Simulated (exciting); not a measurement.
Consider Ca2AsI, space group R-3m.

```
I As Ca
1.0
     2.19850    1.26930    7.43000
    -2.19850    1.26930    7.43000
     0.00000   -2.53861    7.43000
I As Ca
1 1 2
Direct
  0.00000 0.00000 0.00000
  0.50000 0.50000 0.50000
  0.76870 0.76870 0.76870
  0.23130 0.23130 0.23130
```

Absorber: atom 3, with 3 As at 2.92 Å (pyramidal, site symmetry 3m). Method: exciting, all-electron LAPW+lo, LDA, exchange and screened direct term (singlet BSE), 3×3×3 shifted k points, 52 conduction bands, |G+q| up to 3 bohr⁻¹, full RPA screening with nempty = 85, Lorentzian half width 0.45 eV.

What does the Ca K spectrum look like, and is there a bound core exciton?

Bound core exciton? Yes on this mesh: the first bright state (over 5 % of the brightest) lies at -3.26 eV from the Kohn–Sham onset; weaker or dark states reach down to -3.76 eV. Maxima (height): 3.5 eV (0.99), 5.7 eV (1.00), 8.3 eV (0.61), 9.6 eV (0.57), 11.7 eV (0.67), 13.4 eV (0.58) and 17.0 eV (0.52); 2 lower ones aren't listed.

Energy from the Kohn–Sham onset, core level to the lowest empty state found on the meshes used; Im ε in relative units:

| E (eV) | Im ε |
| --- | --- |
| -5.0 | 0.02 |
| -4.5 | 0.03 |
| -4.0 | 0.05 |
| -3.5 | 0.09 |
| -3.0 | 0.09 |
| -2.5 | 0.06 |
| -2.0 | 0.05 |
| -1.5 | 0.07 |
| -1.0 | 0.09 |
| -0.5 | 0.16 |
| 0.0 | 0.33 |
| 0.5 | 0.48 |
| 1.0 | 0.47 |
| 1.5 | 0.51 |
| 2.0 | 0.65 |
| 2.5 | 0.78 |
| 3.0 | 0.90 |
| 3.5 | 0.99 |
| 4.0 | 0.89 |
| 4.5 | 0.90 |
| 5.0 | 0.96 |
| 5.5 | 0.99 |
| 6.0 | 0.93 |
| 6.5 | 0.71 |
| 7.0 | 0.58 |
| 7.5 | 0.56 |
| 8.0 | 0.60 |
| 8.5 | 0.60 |
| 9.0 | 0.54 |
| 9.5 | 0.57 |
| 10.0 | 0.57 |
| 10.5 | 0.56 |
| 11.0 | 0.58 |
| 11.5 | 0.66 |
| 12.0 | 0.65 |
| 12.5 | 0.57 |
| 13.0 | 0.56 |
| 13.5 | 0.58 |
| 14.0 | 0.56 |
| 14.5 | 0.52 |
| 15.0 | 0.49 |
| 15.5 | 0.48 |
| 16.0 | 0.49 |
| 16.5 | 0.50 |
| 17.0 | 0.52 |
| 17.5 | 0.49 |
| 18.0 | 0.46 |
| 18.5 | 0.46 |
| 19.0 | 0.50 |

Binding energies aren't converged on 27 k points, and fine structure above the first lines is partly noise of the mesh. The kernel cutoff is low for a compact core orbital, so the effect of exchange is a lower bound. The zero comes from the shifted mesh, which comes near the band minimum without meeting it. The Kohn–Sham onset, 3932 eV, is no photon energy (tabulated edge of the element: 4038.5 eV): the scale needs a rigid shift. Bands and screening come from semilocal DFT, whose small gap overscreens. Quadrupole transitions, which feed the pre-edge, are left out. Vibrations and energy-dependent lifetimes are left out. The structure is a published determination, not relaxed.

Wall times in the study that this comes from, which may hold more runs than are used here (exciting, LDA, LAPW, Ca2AsI, 4 atoms, k-mesh 3×3×3), all on 4 MPI ranks of Intel Xeon at 2.70GHz, shared host:

| run | empty bands | runs | wall time |
| --- | --- | --- | --- |
| SCF | – | 2 | 46 to 51 s each |
| core-level BSE | 52 | 1 | 48 min |

Each time is that of one step. Some steps read the files of earlier runs, which need not all be listed here.

[Banner, clock and machine lines of the logs are left out without a mark of their own.]

[Logs are printed without paths, hosts, clocks, repeated set-up lines and the standing remarks that a program may print on its own settings, such as how far it seeks lower states.]

[Hosts, paths, dates, database ids (printed as entryN), source tags and the programs' standing remarks are cut or masked in the printed files.]
